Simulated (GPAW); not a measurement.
## Near-edge structure at the Se K edge of MgSe (P6_3mc)

What does one-electron theory with a core hole give for the Se K edge of MgSe (P6_3mc)?

Program: GPAW 26.7.0. Level of theory: X-ray absorption from dipole matrix elements to empty bands, plane-wave PAW LDA. Results are calculated unless marked as measured.

### 1. The starting structure

The structure is hexagonal, space group P6_3mc (No. 186). The conventional cell has a = 4.221 Å, b = 4.221 Å, c = 6.817 Å, α = 90.00°, β = 90.00°, γ = 120.00°. Se has 4 Mg at 2.57 to 2.58 Å nearest. Mg has 4 Se at 2.57 to 2.58 Å nearest. Farther neighbours and most contacts between anions are not listed.

### 2. The field without a hole

A plain self-consistent run shows whether there is a gap, which decides the set-up of the core-hole run.

Input file scf.py:

```python
import numpy as np
from ase import Atoms
from ase.parallel import parprint, paropen
from gpaw import GPAW, PW, FermiDirac, Mixer, MixerDif, setup_paths
from gpaw.test import gen
setup_paths.insert(0, '.')
gen('Se', name='nch1s', xcname='LDA', corehole=(1, 0, 0), write_xml=True)
from gpaw.mpi import world
world.barrier()

atoms = Atoms('Se2Mg2',
    cell=[[4.22146721, 0, 0],
     [-2.11073361, 3.65589785, 0],
     [0, 0, 6.81671783]],
    scaled_positions=[[0.33333333, 0.66666667, 0.37668776],
     [0.66666667, 0.33333333, 0.87668776],
     [0.33333333, 0.66666667, 0.99831224],
     [0.66666667, 0.33333333, 0.49831224]],
    pbc=True)
atoms.calc = calc = GPAW(legacy_gpaw=True, mode=PW(430, force_complex_dtype=True), xc='LDA', setups={0: 'nch1s'},
    kpts={'size': (7, 7, 4), 'gamma': True}, occupations=FermiDirac(0.05),
    charge=0, mixer=Mixer(0.1, 5, 50), maxiter=150,
    convergence={'density': 0.0001, 'eigenstates': 1e-6}, txt='scf.txt')
energy = atoms.get_potential_energy() + calc.get_reference_energy()
ef = calc.get_fermi_level()
out = dict(energy=energy, fermi=ef, forces=atoms.get_forces().tolist())
parprint(f'all-electron energy {energy:.4f} eV, Fermi level {ef:.4f} eV')
ev = np.array([[calc.get_eigenvalues(k, s) for k in range(len(calc.get_ibz_k_points()))] for s in range(calc.get_number_of_spins())])
out['homo'], out['lumo'], out['counts'] = ev[ev < ef].max(), ev[ev > ef].min(), sorted(set((ev < ef).sum((0, 2)).tolist()))
out['filled'] = (ev[:, 0] < ef).sum(1).tolist()
import json
with paropen('out.json', 'w') as f:
    json.dump(out, f)
```

Run with:

```console
$ OMP_NUM_THREADS=1 mpirun -n 4 gpaw python scf.py
```

Numbers of over 12 decimals in the logs are rounded to 6 here.

Output:

```text
Input parameters:
  convergence: {density: 0.0001,
                eigenstates: 1e-06}
  kpts: {gamma: True,
         size: (7, 7, 4)}
  maxiter: 150
  mixer: {backend: pulay,
          beta: 0.1,
          method: separate,
          nmaxold: 5,
          weight: 50}
  mode: {ecut: 430.0,
         force_complex_dtype: True,
         name: pw}
  occupations: {fixmagmom: False,
                name: fermi-dirac,
                width: 0.05}
  setups: {0: nch1s}

Initialize ...

[... PAW data sets ...]

Reference energy: -142888.807309  # eV

Spin-paired calculation

[... convergence settings ...]
Symmetries present (total): 1
  [... symmetry matrices ...]

196 k-points: 7 x 7 x 4 Monkhorst-Pack grid + [0.000000,0.000000,1/8]
99 k-points in the irreducible part of the Brillouin zone
       k-points in crystal coordinates                weights
   0:     0.00000000    0.00000000    0.00000000          1/196
   1:     0.00000000    0.00000000    0.25000000          2/196
   2:     0.00000000    0.00000000    0.50000000          1/196
   3:     0.00000000    0.14285714   -0.25000000          2/196
   4:     0.00000000    0.14285714    0.00000000          2/196
   5:     0.00000000    0.14285714    0.25000000          2/196
   6:     0.00000000    0.14285714    0.50000000          2/196
   7:     0.00000000    0.28571429   -0.25000000          2/196
   8:     0.00000000    0.28571429    0.00000000          2/196
   9:     0.00000000    0.28571429    0.25000000          2/196
          ...
  98:     0.42857143    0.42857143    0.50000000          2/196

Wave functions: Plane wave expansion
  Cutoff energy: 430.000 eV
  Number of coefficients (min, max): 2112, 2144
  Pulay-stress correction: 0.000000 eV/Ang^3 (de/decut=0.000000)
  Using FFTW library
  Wavefunction extrapolation:
    Improved wavefunction reuse through dual PAW basis

Occupation numbers: Fermi-Dirac:
  width: 0.0500  # eV

Eigensolver
   Davidson(niter=2)

Densities:
  Coarse grid: 21*21*35 grid
  Fine grid: 42*42*70 grid
  Total Charge: 0.000000

Density mixing:
  Method: separate
  Backend: pulay
  Linear mixing parameter: 0.1
  old densities: 5
  Width of damping distribution: 1.1
  Damping of long wavelength oscillations: 50

[... Hamiltonian set-up ...]
Number of atoms: 4
Number of atomic orbitals: 24
Number of bands in calculation: 24
Number of valence electrons: 32
Bands to converge: occupied

... initialized

Initializing position-dependent things.

Density initialized from atomic densities
Creating initial wave functions:
  24 bands from LCAO basis set

        Mg
            Se

            Mg
        Se

Atomic positions and initial magnetic moments

Positions:
   0 Se    -0.000000    2.437265    2.567774    ( 0.0000,  0.0000,  0.0000)
   1 Se     2.110734    1.218633    5.976133    ( 0.0000,  0.0000,  0.0000)
   2 Mg    -0.000000    2.437265    6.805213    ( 0.0000,  0.0000,  0.0000)
   3 Mg     2.110734    1.218633    3.396854    ( 0.0000,  0.0000,  0.0000)

Unit cell:
           periodic     x           y           z      points  spacing
  1. axis:    yes    4.221467    0.000000    0.000000    21     0.1741
  2. axis:    yes   -2.110734    3.655898    0.000000    21     0.1741
  3. axis:    yes    0.000000    0.000000    6.816718    35     0.1948

  Lengths:   4.221467   4.221467   6.816718
  Angles:   90.000000  90.000000 120.000000

Effective grid spacing dv^(1/3) = 0.1896

iter:   1   -17.604881
iter:   2   -17.385984   -1.10  -1.11
iter:   3   -16.995179   -1.23  -1.19
iter:   4   -16.993417   -2.14  -1.58
iter:   5   -16.989769c  -2.83  -1.76
iter:   6   -16.988918c  -3.43  -2.63
iter:   7   -16.989034c  -4.40  -3.07
iter:   8   -16.988777c  -4.81  -2.92
iter:   9   -16.988777c  -5.65  -3.79
iter:  10   -16.988781c  -6.03c -3.74
iter:  11   -16.988778c  -6.49c -3.88
iter:  12   -16.988778c  -6.93c -4.42c

Converged after 12 iterations.

Dipole moment: (0.000001, -0.000000, 4.129186) |e|*Ang

Energy contributions relative to reference atoms: (reference = -142888.807309)

Kinetic:        +18.958100
Potential:      -17.170508
External:        +0.000000
XC:             -18.542960
Entropy (-ST):   -0.000000
Local:           -0.233410
SIC:             +0.000000
--------------------------
Free energy:    -16.988778
Extrapolated:   -16.988778

Showing only first 2 kpts
 Kpt  Band  Eigenvalues  Occupancy
  0    14      1.74981    2.00000
  0    15      1.80942    2.00000
  0    16      4.21490    0.00000
  0    17      5.54116    0.00000

  1    14      1.68039    2.00000
  1    15      1.68039    2.00000
  1    16      5.01575    0.00000
  1    17      5.67494    0.00000

Fermi level: 2.78836

Gap: 2.405 eV
Transition (v -> c):
  (s=0, k=0, n=15, [0.00, 0.00, 0.00]) -> (s=0, k=0, n=16, [0.00, 0.00, 0.00])
No difference between direct/indirect transitions

Forces in eV/Ang:
  0 Se    0.00000   -0.00000    0.00890
  1 Se   -0.00000    0.00000    0.00842
  2 Mg   -0.00000    0.00000   -0.00776
  3 Mg    0.00000   -0.00000   -0.00761
Scalar-relativistic atomic LDA calculation for Se (Selenium, Z=34)
Core hole in 1s state (1s occupation: 2.0)
600 radial gridpoints.
|------------------------------------------------|
|------------------------------------------------|
[... the atom generator's iteration count ...]

Energy contributions:
-------------------------
Kinetic:    +2473.673807
XC:           -84.568572
Potential:  -4815.191637
-------------------------
Total:      -2426.086403

state      eigenvalue         ekin         rmax
-----------------------------------------------
1s^2.0 :  -458.454063   585.610500        0.029
2s^2.0 :   -58.944272   113.958427        0.165
2p^6.0 :   -51.926385   111.024402        0.132
3s^2.0 :    -7.811225    26.858720        0.503
3p^6.0 :    -5.612216    24.321149        0.500
3d^10.0:    -1.962010    19.216000        0.451
4s^2.0 :    -0.642093     3.714776        1.502
4p^4.0 :    -0.244602     2.288913        1.798
-----------------------------------------------
(units: Bohr and Hartree)

Generating PAW setup
Kinetic energy of the core from tauc = 2487.595922257786
Cutoffs:
rc(s)=1.600
rc(p)=1.900
rc(d)=1.600
rc(vbar)=1.440
rc(comp)=1.600
rc(nct)=1.900

Kinetic energy of the core states: 2457.088603
Charge: 0.0
Core electrons: 28.0
Valence electrons: 6.0
Pseudo-core charge: 1.089569
Shape function alpha=3.906
Pseudo-electron charge 7.390631
state    eigenvalue         norm
--------------------------------
4s(2) :    -0.642093     1.095786
*s    :     0.357907
4p(4) :    -0.244602     1.027373
*p    :     0.755398
*d    :     0.000000
--------------------------------

Diagonalizing with gridspacing h=0.050

state   all-electron     PAW
-------------------------------
4s:      -0.642093    -0.642657
4p:      -0.244602    -0.244988
*d:                    0.040490
*f:                    0.073581
-------------------------------
all-electron energy -142905.7961 eV, Fermi level 2.7884 eV
```

Wall time 19 s (4 MPI ranks of Intel Xeon Platinum 8488C (Sapphire Rapids), shared host); peak memory 0.21 GiB; 75 s of CPU time.

The mesh shows a gap of 2.41 eV, so the hole is first treated in a charged cell, without the excited electron.

### 3. Spectrum without a core hole, Se atom 1

Without a hole the spectrum is the empty density of states of the right symmetry on the absorber, weighted by matrix elements. It needs only the small cell and serves as the baseline. The data set with a hole of occupation 0 only carries the core orbital.

The absorber has 4 Mg at 2.57 Å (tetrahedral, site symmetry 3m).

Input file xas.py:

```python
import numpy as np
from ase import Atoms
from ase.parallel import parprint, paropen
from gpaw import GPAW, PW, FermiDirac, Mixer, MixerDif, setup_paths
from gpaw.test import gen
setup_paths.insert(0, '.')
gen('Se', name='nch1s', xcname='LDA', corehole=(1, 0, 0), write_xml=True)
from gpaw.mpi import world
world.barrier()

atoms = Atoms('Se2Mg2',
    cell=[[4.22146721, 0, 0],
     [-2.11073361, 3.65589785, 0],
     [0, 0, 6.81671783]],
    scaled_positions=[[0.33333333, 0.66666667, 0.37668776],
     [0.66666667, 0.33333333, 0.87668776],
     [0.33333333, 0.66666667, 0.99831224],
     [0.66666667, 0.33333333, 0.49831224]],
    pbc=True)
atoms.calc = calc = GPAW(legacy_gpaw=True, mode=PW(430, force_complex_dtype=True), xc='LDA', setups={0: 'nch1s'},
    kpts={'size': (7, 7, 4), 'gamma': True}, occupations=FermiDirac(0.02),
    charge=0, mixer=Mixer(0.1, 5, 50), maxiter=150,
    convergence={'density': 0.0001, 'eigenstates': 1e-6}, txt='scf.txt')
energy = atoms.get_potential_energy() + calc.get_reference_energy()
ef = calc.get_fermi_level()
out = dict(energy=energy, fermi=ef, forces=atoms.get_forces().tolist())
parprint(f'all-electron energy {energy:.4f} eV, Fermi level {ef:.4f} eV')
ev = np.array([[calc.get_eigenvalues(k, s) for k in range(len(calc.get_ibz_k_points()))] for s in range(calc.get_number_of_spins())])
out['homo'], out['lumo'], out['counts'] = ev[ev < ef].max(), ev[ev > ef].min(), sorted(set((ev < ef).sum((0, 2)).tolist()))
out['filled'] = (ev[:, 0] < ef).sum(1).tolist()

from ase.units import Ha
from gpaw.xas import dipole_matrix_elements
nb = int(calc.get_number_of_electrons() / 2) + 66
top, nb = nb, nb + 8 + nb // 12
nscf = calc.fixed_density(kpts={'size': (5, 5, 3), 'gamma': True}, nbands=nb,
    convergence={'bands': top, 'eigenstates': 5e-3}, maxiter=60, txt='nscf.txt')
cell = atoms.cell.array
ops = [cell.T @ U.T @ np.linalg.inv(cell.T) for U in nscf.wfs.kd.symmetry.op_scc]
filled = [16]  # bands filled in the ground state, by spin
E = np.arange(-25, 34, 0.1)
fwhm = np.interp(E, [4, 25], [2.33, 3.5])
Y, X, zero, highest = 0, 0, 1e9, 1e9
for spin in range(nscf.get_number_of_spins()):
    wfs = nscf.wfs
    mine = wfs.bd.get_slice()  # this rank's bands
    A = dipole_matrix_elements(wfs.setups[0])
    eps = np.zeros((wfs.kd.nibzkpts, nb))
    d = np.zeros((3, A.shape[1], wfs.kd.nibzkpts, nb), complex)
    for kpt in wfs.kpt_u:
        if kpt.s == spin and 0 in kpt.P_ani:
            eps[kpt.k, mine] = kpt.eps_n * Ha
            d[:, :, kpt.k, mine] = (kpt.weight * wfs.nspins / 2) ** 0.5 * np.inner(A, kpt.P_ani[0])
    world.sum(eps)
    world.sum(d)
    T = np.einsum('amkn,bmkn->abkn', d, d.conj()).real
    T = sum(np.einsum('ai,ijkn,bj->abkn', R, T, R) for R in ops) / len(ops)
    empty = np.ones_like(eps, bool) & (np.arange(nb) >= filled[spin])
    zero, highest = min(zero, eps[empty].min()), min(highest, eps[:, top - 1].min())
    lines = [(eps, T, empty)] if spin == 0 else lines + [(eps, T, empty)]
for eps, T, empty in lines:
    f = np.einsum('aakn->akn', T).reshape(3, -1)
    x = eps.ravel() - zero
    w = np.interp(x, E, fwhm) / 2.35482
    g = np.exp(-0.5 * ((E[:, None] - x) / w) ** 2) / (w * (2 * np.pi) ** 0.5)
    Y = Y + (f * empty.ravel()) @ g.T
    X = X + (f * ~empty.ravel()) @ g.T
out.update(E=E.round(2).tolist(), xas=Y.tolist(), xes=X.tolist(), zero=zero, valid=highest - zero, nk=len(eps), nb=nb)
for i in range(0, len(E), 10):
    parprint(f'{E[i]:7.2f}', *(f'{v:10.3e}' for v in Y[:, i]))
import json
with paropen('out.json', 'w') as f:
    json.dump(out, f)
```

Run with:

```console
$ OMP_NUM_THREADS=1 mpirun -n 4 gpaw python xas.py
```

Output:

```text
Input parameters:
  convergence: {density: 0.0001,
                eigenstates: 1e-06}
  kpts: {gamma: True,
         size: (7, 7, 4)}
  maxiter: 150
  mixer: {backend: pulay,
          beta: 0.1,
          method: separate,
          nmaxold: 5,
          weight: 50}
  mode: {ecut: 430.0,
         force_complex_dtype: True,
         name: pw}
  occupations: {fixmagmom: False,
                name: fermi-dirac,
[...]
*p    :     0.755398
*d    :     0.000000
--------------------------------

Diagonalizing with gridspacing h=0.050

state   all-electron     PAW
-------------------------------
4s:      -0.642093    -0.642657
4p:      -0.244602    -0.244988
*d:                    0.040490
*f:                    0.073581
-------------------------------
all-electron energy -142905.7961 eV, Fermi level 2.4884 eV
[...]
32.00  7.641e-08  7.640e-08  7.239e-08
  33.00  7.094e-08  7.093e-08  7.372e-08
[key lines of the parts left out:]
Converged after 12 iterations.
Dipole moment: (0.000001, -0.000000, 4.129186) |e|*Ang
Free energy:    -16.988778
Fermi level: 2.48836
```

It took 34 s on 4 MPI ranks; peak memory 0.29 GiB.

The Se K spectrum, Se atom 1, no core hole (energy from the lowest empty level; intensity scaled to a mean of 1 over the first 20 eV; polarised curves are means over the symmetry-equivalent atoms):

```csv
E (eV),isotropic,ε ⊥ c,ε ∥ c
-2.0,0.00,0.00,0.00
-1.0,0.01,0.00,0.01
0.0,0.05,0.05,0.06
1.0,0.23,0.22,0.26
2.0,0.60,0.60,0.61
3.0,1.03,1.07,0.95
4.0,1.32,1.34,1.29
5.0,1.50,1.42,1.64
6.0,1.50,1.47,1.57
7.0,1.29,1.38,1.12
8.0,1.05,1.10,0.94
9.0,0.81,0.76,0.91
10.0,0.67,0.60,0.82
11.0,0.82,0.82,0.82
12.0,1.07,1.15,0.91
13.0,1.07,1.12,0.98
14.0,0.96,0.91,1.07
15.0,0.97,0.89,1.13
16.0,1.12,1.09,1.17
17.0,1.23,1.27,1.15
18.0,1.16,1.22,1.05
19.0,1.00,1.01,0.98
20.0,0.91,0.87,1.00
21.0,0.94,0.91,1.00
22.0,1.03,1.07,0.94
23.0,1.09,1.18,0.91
24.0,1.05,1.11,0.93
25.0,0.91,0.91,0.91
26.0,0.74,0.69,0.84
27.0,0.65,0.59,0.77
28.0,0.63,0.58,0.73
29.0,0.65,0.63,0.69
30.0,0.68,0.69,0.67
31.0,0.72,0.74,0.68
32.0,0.72,0.74,0.70
```

Main maxima below 30 eV (height): 5.6 eV (1.53), 12.4 eV (1.10), 17.2 eV (1.23) and 23.2 eV (1.09). A K edge sees empty p states on the absorber.

The same matrix elements for filled bands give the Se K emission of Se atom 1 (ground-state approximation; energy from the lowest empty level, largest value 1):

```csv
E (eV),emission
-24.00,0.00
-23.25,0.00
-22.50,0.00
-21.75,0.00
-21.00,0.00
-20.25,0.00
-19.50,0.00
-18.75,0.00
-18.00,0.00
-17.25,0.00
-16.50,0.00
-15.75,0.00
-15.00,0.00
-14.25,0.00
-13.50,0.00
-12.75,0.00
-12.00,0.00
-11.25,0.00
-10.50,0.00
-9.75,0.00
-9.00,0.00
-8.25,0.00
-7.50,0.02
-6.75,0.10
-6.00,0.26
-5.25,0.51
-4.50,0.77
-3.75,0.98
-3.00,0.93
-2.25,0.60
-1.50,0.24
-0.75,0.06
0.00,0.01
0.75,0.00
1.50,0.00
2.25,0.00
3.00,0.00
```

Emission maxima: -3.4 eV (1.00).

### 4. Supercell without a hole, the energy reference

The photon energy needs a difference of total energies, so the cell and mesh of the coming hole run are first run without a hole.

scf.py, as its differences from that of step 2:

```diff
@@ -10,13 +10,21 @@
 
-atoms = Atoms('Se2Mg2',
-    cell=[[4.22146721, 0, 0],
-     [-2.11073361, 3.65589785, 0],
-     [0, 0, 6.81671783]],
-    scaled_positions=[[0.33333333, 0.66666667, 0.37668776],
-     [0.66666667, 0.33333333, 0.87668776],
-     [0.33333333, 0.66666667, 0.99831224],
-     [0.66666667, 0.33333333, 0.49831224]],
+atoms = Atoms('Se6Mg6',
+    cell=[[6.33220082, 3.65589785, 0],
+     [6.33220082, -3.65589785, 0],
+     [-4.22146721, 0, -6.81671783]],
+    scaled_positions=[[0.20777075, 0.54110408, 0.62331224],
+     [0.54110408, 0.87443741, 0.62331224],
+     [0.87443741, 0.20777075, 0.62331224],
+     [0.04110408, 0.70777075, 0.12331224],
+     [0.37443741, 0.04110408, 0.12331224],
+     [0.70777075, 0.37443741, 0.12331224],
+     [0.00056259, 0.33389592, 0.00168776],
+     [0.33389592, 0.66722925, 0.00168776],
+     [0.66722925, 0.00056259, 0.00168776],
+     [0.16722925, 0.83389592, 0.50168776],
+     [0.50056259, 0.16722925, 0.50168776],
+     [0.83389592, 0.50056259, 0.50168776]],
     pbc=True)
 atoms.calc = calc = GPAW(legacy_gpaw=True, mode=PW(430, force_complex_dtype=True), xc='LDA', setups={0: 'nch1s'},
-    kpts={'size': (7, 7, 4), 'gamma': True}, occupations=FermiDirac(0.05),
+    kpts={'size': (3, 3, 3), 'gamma': True}, occupations=FermiDirac(0.02),
     charge=0, mixer=Mixer(0.1, 5, 50), maxiter=150,
```

Run with:

```console
$ OMP_NUM_THREADS=1 mpirun -n 4 gpaw python scf.py
```

Output:

```text
Input parameters:
  convergence: {density: 0.0001,
                eigenstates: 1e-06}
  kpts: {gamma: True,
         size: (3, 3, 3)}
  maxiter: 150
  mixer: {backend: pulay,
          beta: 0.1,
          method: separate,
          nmaxold: 5,
          weight: 50}
  mode: {ecut: 430.0,
         force_complex_dtype: True,
         name: pw}
  occupations: {fixmagmom: False,
                name: fermi-dirac,
[...]
4s(2) :    -0.642093     1.095786
*s    :     0.357907
4p(4) :    -0.244602     1.027373
*p    :     0.755398
*d    :     0.000000
--------------------------------

Diagonalizing with gridspacing h=0.050

state   all-electron     PAW
-------------------------------
4s:      -0.642093    -0.642657
4p:      -0.244602    -0.244988
*d:                    0.040490
*f:                    0.073581
-------------------------------
all-electron energy -428717.3865 eV, Fermi level 2.4885 eV
[key lines of the parts left out:]
Converged after 17 iterations.
Dipole moment: (-7.563877, 0.000005, 12.388829) |e|*Ang
Free energy:    -50.964517
Fermi level: 2.48848
```

Elapsed: 39 s, on 4 MPI ranks; peak memory 0.3 GiB.

Reference energy: -428717.387 eV with the cores included.

(Part 1 of 3 ends here.)

[Banner, clock and machine lines of the logs are left out without a mark of their own.]

[Logs are printed without paths, hosts, clocks, repeated set-up lines and the standing remarks that a program may print on its own settings, such as how far it seeks lower states.]

[Hosts, paths, dates, database ids (printed as entryN), source tags and the programs' standing remarks are cut or masked in the printed files.]

[Lists of maxima count a maximum above −3 eV only where it reaches 4 % of the highest in the window and stands out from its surroundings by 2 % of it (1.5 % where it reaches 55 %); shoulders and weaker maxima are passed over, and of the rest the first, up to two pre-edge ones and the few strongest are named.]
